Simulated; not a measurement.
## Se_Zn (−2) in a 54-atom cell of ZnSe (F-43m)

Aim: the structure, spin and electronic states of Se_Zn in ZnSe (F-43m) with charge −2. The model is a cell of 54 host atoms with 1 Zn taken out and 1 Se put in.

Program: an electronic-structure code. Level of theory: plane-wave PAW DFT, r2SCAN and PBEsol; relaxation and single points of a defect supercell at fixed charge in a uniform background. Results are calculated unless marked as measured.

This is a report of a sequence of runs, with most program output left out.

## Step 1: Starting point

The cell holds 54 atoms: 26 Zn and 28 Se. Cell: a = 12.017 Å, b = 12.017 Å, c = 12.017 Å, α = 60.0°, β = 60.0°, γ = 60.0°. It derives from ZnSe (space group F-43m). Nearest the centre at fractional (0.333, 0.667, 0.667): Se35 at 0.00 Å, Se30 at 2.45 Å, Se34 at 2.45 Å, Se36 at 2.45 Å, Se18 at 2.45 Å, Zn53 at 4.01 Å, Zn51 at 4.01 Å, Zn47 at 4.01 Å. The cell carries charge −2.

Structure file:

```xyz
54
Lattice="0.0000 8.4973 8.4973 8.4973 0.0000 8.4973 8.4973 8.4973 0.0000" Properties=species:S:1:pos:R:3 pbc="T T T"
Zn    0.0000    0.0000    0.0000
Se    1.4162    1.4162    1.4162
Zn    2.8324    2.8324    0.0000
Se    4.2487    4.2487    1.4162
Zn    5.6649    5.6649    0.0000
Se    7.0811    7.0811    1.4162
Zn    2.8324    0.0000    2.8324
Se    4.2487    1.4162    4.2487
Zn    5.6649    2.8324    2.8324
Se    7.0811    4.2487    4.2487
Zn    8.4973    5.6649    2.8324
Se    9.9135    7.0811    4.2487
Zn    5.6649    0.0000    5.6649
Se    7.0811    1.4162    7.0811
Zn    8.4973    2.8324    5.6649
Se    9.9135    4.2487    7.0811
Zn   11.3298    5.6649    5.6649
Se   12.7460    7.0811    7.0811
Zn    0.0000    2.8324    2.8324
Se    1.4162    4.2487    4.2487
Zn    2.8324    5.6649    2.8324
Se    4.2487    7.0811    4.2487
Zn    5.6649    8.4973    2.8324
Se    7.0811    9.9135    4.2487
Zn    2.8324    2.8324    5.6649
Se    4.2487    4.2487    7.0811
Zn    5.6649    5.6649    5.6649
Se    7.0811    7.0811    7.0811
Zn    8.4973    8.4973    5.6649
Se    9.9135    9.9135    7.0811
Zn    5.6649    2.8324    8.4973
Se    7.0811    4.2487    9.9135
Zn    8.4973    5.6649    8.4973
Se    9.9135    7.0811    9.9135
Se   11.3298    8.4973    8.4973
Se   12.7460    9.9135    9.9135
Zn    0.0000    5.6649    5.6649
Se    1.4162    7.0811    7.0811
Zn    2.8324    8.4973    5.6649
Se    4.2487    9.9135    7.0811
Zn    5.6649   11.3298    5.6649
Se    7.0811   12.7460    7.0811
Zn    2.8324    5.6649    8.4973
Se    4.2487    7.0811    9.9135
Zn    5.6649    8.4973    8.4973
Se    7.0811    9.9135    9.9135
Zn    8.4973   11.3298    8.4973
Se    9.9135   12.7460    9.9135
Zn    5.6649    5.6649   11.3298
Se    7.0811    7.0811   12.7460
Zn    8.4973    8.4973   11.3298
Se    9.9135    9.9135   12.7460
Zn   11.3298   11.3298   11.3298
Se   12.7460   12.7460   12.7460
```

Known beforehand: the electronic dielectric constant, 7.48, and the static one, 10.54, computed on the host (DFPT, PBEsol, on the r2SCAN cell), and a cell off the functional's own equilibrium shifts the ionic part.

The cell's shortest repeat is 12.0 Å.

## Step 2: Relaxation, r2SCAN

Each atom starts 0.05 Å or so off its site in a random direction: a symmetric start keeps its symmetry, and would miss off-centre moves and Jahn–Teller distortions. Forces are taken at one point at (¼, ¼, ¼). The cell holds 2 electrons more than the neutral one, with a uniform background that keeps it neutral on the whole.

Contents of qm2.relax/input.yaml:

```yaml
crystal:
  lattice:
    - [0.0, 2.8324425, 2.8324425]
    - [2.8324425, 0.0, 2.8324425]
    - [2.8324425, 2.8324425, 0.0]
  atoms:
    - { symbol: Zn, position: [0.0, 0.0, 0.0] }
    - { symbol: Se, position: [0.25, 0.25, 0.25] }
  supercell: [3, 3, 3]
  defects: [{ substitution: { at: 34, symbol: Se } }]
total_charge: -2
basis:
  ecutwfc: 500
  xc_grid: 2
hamiltonian:
  xc: r2scan
  pseudopotentials: { kind: paw, paw: { folder: soft_1 } }
kpoints:
  mp_grid: { grid: [1, 1, 1], shift: [0.25, 0.25, 0.25] }
scf:
  occupations: { method: fixed }
  max_iter: 80
output:
  forces: true
  charged_corrections: { epsilon: 7.48, static_epsilon: 10.54 }
relax:
  f_tol: 0.02
  max_steps: 80
  random_displacement: { amplitude: 0.05, seed: 5044 }
checkpoint:
  write: "../qm2.relax.run"
  compress: false
  write_wavefunctions: true
  write_every: 100000
```

Launch:

```sh
$ dft run input.yaml --threads 32 --pin off --max-ram 56524MiB --backend cuda --events-out ev --progress --plain --runs-dir out --max-vram 78GiB
```

It took 15 s on 1 × NVIDIA GB200 with 32 threads of Arm Neoverse V2, shared host; peak memory 2.2 GiB; 44 s of CPU time.

Step by step:

| step | energy less that of the first step (eV) | largest force component (eV/Å) |
| --- | --- | --- |
| 1 | 0.0000 | 4.6985 |
| 2 | -2.1110 | 3.6272 |
| 3 | -3.3977 | 2.6812 |
| 4 | -4.1649 | 1.9497 |
| 5 | -4.6609 | 1.3006 |
| 6 | -5.0171 | 0.7483 |
| 7 | -5.3276 | 0.3079 |
| 8 | -5.5106 | 0.2511 |
| 9 | -5.5893 | 0.1614 |
| 10 | -5.6843 | 0.2066 |
| 11 | -5.7337 | 0.3868 |
| 12 | -5.7745 | 0.0793 |
| 13 | -5.7757 | 0.0924 |
| 14 | -5.7787 | 0.0256 |
| 15 | -5.7787 | 0.0213 |
| 16 | -5.7790 | 0.0065 |

The atoms that moved most (Å, from the sites as typed, ahead of the random displacement, the mean shift of all atoms taken out):

```
atom      dx      dy      dz  length
Se35  -1.411   0.490  -0.484   1.570
Se30  -0.237   0.840  -0.851   1.219
Zn25   0.378   0.216  -0.202   0.480
Zn47   0.157  -0.224   0.050   0.278
Zn29   0.147  -0.051   0.224   0.273
Se20   0.051   0.126  -0.137   0.193
Zn31  -0.005  -0.127   0.119   0.175
Zn53   0.128  -0.103  -0.035   0.168
```

The largest force component ends at 0.0065 eV/Å, within the tolerance of 0.02 eV/Å. The energy fell by 5.78 eV, counted from the randomly displaced start.

Neighbours of Se35 at the end:

```csv
atom,distance (Å)
Se30,2.522
Zn47,2.524
Zn29,2.536
Se34,2.710
Se36,3.410
Se18,3.456
Se46,3.594
Se28,3.608
```

Among the bonds that opened: Se18–Se35 2.45 to 3.46 Å; Se36–Se35 2.45 to 3.41 Å.

## Step 3: Single point on the relaxed structure

The relaxed structure is kept and the sampling changed to a 2×2×2 shifted mesh. This run also reports how far each state near the gap is spread.

The sampling is now a 2×2×2 shifted mesh.

Contents of qm2.point/input.yaml:

```yaml
crystal:
  checkpoint: "../qm2.relax.run"
  host: checkpoint
total_charge: -2
basis:
  ecutwfc: 500
  xc_grid: 2
hamiltonian:
  xc: r2scan
  pseudopotentials: { kind: paw, paw: { folder: soft_1 } }
kpoints:
  mp_grid: { grid: [2, 2, 2], shift: [0.5, 0.5, 0.5] }
scf:
  occupations: { method: fermi_dirac, width: 0.01 }
  max_iter: 80
output:
  forces: true
  eigenvalues: true
  charged_corrections:
    epsilon: 7.48
    static_epsilon: 10.54
    defect_position: [0.333333, 0.666667, 0.666667]
  eigenstates: { localisation: true }
  populations: true
  band_densities: [{ bands: [v1, v1] }, { bands: [c1, c1] }]
  write_density: true
  write_potential: true
  volumetric_format: npy
  elf: true
checkpoint:
  read: "../qm2.relax.run"
  write: "../qm2.point.run"
  compress: false
  write_wavefunctions: false
  write_every: 100000
```

Run time: 5.9 s. Hardware: 1 × NVIDIA GB200 with 32 threads; peak memory 2.6 GiB; 53 s of CPU time.

Under r2SCAN at a 2×2×2 shifted mesh the largest force component on this structure is 0.44 eV/Å, so it isn't at rest in these settings.

From eigenstates.tsv, first k-point; energies on the run's zero. The participation number counts the atoms that a state is spread over, of 54; bands count from 0.

| spin | band | energy (eV) | occupation | participation | largest share on | share |
| --- | --- | --- | --- | --- | --- | --- |
| both | 375 | 5.897 | 2.00 | 22.5 | Se36 | 0.13 |
| both | 376 | 6.005 | 2.00 | 25.2 | Se36 | 0.12 |
| both | 377 | 6.180 | 2.00 | 37.4 | Se36 | 0.06 |
| both | 378 | 6.369 | 2.00 | 16.1 | Se18 | 0.14 |
| both | 379 | 6.574 | 2.00 | 5.9 | Se35 | 0.34 |
| both | 380 | 6.875 | 2.00 | 5.7 | Se35 | 0.36 |
| both | 381 | 8.707 | 0.00 | 50.0 | Zn43 | 0.03 |
| both | 382 | 9.384 | 0.00 | 42.9 | Zn43 | 0.04 |
| both | 383 | 9.593 | 0.00 | 31.8 | Zn37 | 0.09 |
| both | 384 | 9.701 | 0.00 | 37.6 | Zn21 | 0.05 |
| both | 385 | 9.764 | 0.00 | 41.6 | Zn47 | 0.06 |

Under r2SCAN at the first k-point of a 2×2×2 shifted mesh, the highest filled state is spread over 6 of 54 atoms, and the lowest empty one, 1.83 eV above it, is spread over 50 of 54 atoms.

## Step 4: Single point, PBEsol

PBEsol on the same structure is run to see how far the result rests on the functional, though not on the errors that semilocal functionals share.

Contents of qm2.pbesol/input.yaml:

```yaml
crystal:
  checkpoint: "../qm2.relax.run"
  host: checkpoint
total_charge: -2
basis:
  ecutwfc: 420
  xc_grid: 2
hamiltonian:
  xc: pbesol
  pseudopotentials: { kind: paw, paw: { folder: soft_1 }, xc_functional: pbe }
kpoints:
  mp_grid: { grid: [2, 2, 2], shift: [0.5, 0.5, 0.5] }
scf:
  occupations: { method: fermi_dirac, width: 0.01 }
  max_iter: 80
output:
  forces: true
  eigenvalues: true
  charged_corrections:
    epsilon: 7.48
    static_epsilon: 10.54
    defect_position: [0.333333, 0.666667, 0.666667]
checkpoint:
  write: "../qm2.pbesol.run"
  compress: false
  write_wavefunctions: false
  write_every: 100000
```

Wall time 3.8 s (1 × NVIDIA GB200 with 32 threads); peak memory 1.4 GiB.

Under PBEsol at a 2×2×2 shifted mesh the largest force component on this structure is 0.30 eV/Å, so it isn't at rest in these settings. Filled and empty levels lie 1.08 eV apart.

From the caveats of place-levels on the r2SCAN run of this state at a 2×2×2 shifted mesh, each cut to its opening words:

- charge −2: it parts from the run at its places by a charge that spreads by about 2.5 Å along one vector (1.7 Å or more is wide), by its potential at epsilon 7.48, taken [...]
- charge −2: its alignment with the host at atomic sites is doubtful: the mean over the far sites moves by +0.1529 eV from their farther parts to their nearer, more than [...]

## Step 5: Results

```
charge                                                                 : −2
total moment                                                           : none, the run has no spin polarisation
energy gained in the first finished relaxation of this state as set up : 5.78 eV, from the randomly displaced start
largest displacement from the ideal sites (r2SCAN)                     : 1.57 Å
neighbours of Se35 (r2SCAN)                                            : Se 2.52, Zn 2.52, Zn 2.54, Se 2.71, Se 3.41, Se 3.46 Å
move of Se35 off its site                                              : 1.57 Å
highest filled state at the first k-point                              : spread over 6 of 54 atoms
lowest empty state at the first k-point                                : 1.83 eV above it, spread over 50 of 54 atoms
```

At charge −2 the cell relaxes by 5.78 eV from its start (a figure that depends in part on that start) in its first finished relaxation; after the last one (r2SCAN) atoms stand up to 1.57 Å from the ideal sites; at the first k-point the highest filled state is spread over 6 of 54 atoms and the lowest empty one lies 1.83 eV above it. place-levels (r2SCAN) holds charge −2 at 0 μB, and puts (−1/−2) at 1.57 eV above the valence top, with a gap of 1.86 eV. The energy fell by 5.779 eV from the randomly displaced start; against the sites as typed, Se35 ends farthest off, by 1.57 Å, once the mean shift is taken out. Se35 ends 1.57 Å from where it was put, so the defect's name tells the start alone. Under r2SCAN at a 2×2×2 shifted mesh the largest force component on this structure is 0.44 eV/Å, so it isn't at rest in these settings. Against a neutral run at the same places, place-levels reads the difference in charge as wide (2.46 Å where it is widest against the cell, wide from 1.70 Å); the carrier so read can be that of either run. Limits: r2SCAN makes the gap too small and tends to spread out bound carriers; force components of up to 0.44 eV/Å remain in a run at the final settings.

[Logs are printed without paths, hosts, clocks, repeated set-up lines and the standing remarks that a program may print on its own settings, such as how far it seeks lower states.]

[Hosts, paths, dates, database ids (printed as entryN), source tags and the programs' standing remarks are cut or masked in the printed files.]

[A defect's name tells the site on which it was built; relaxed atoms can leave that site.]

[For some hosts the program warned that the k-mesh of the response run may be too coarse for force constants and the static dielectric constant; such warnings are not shown here.]
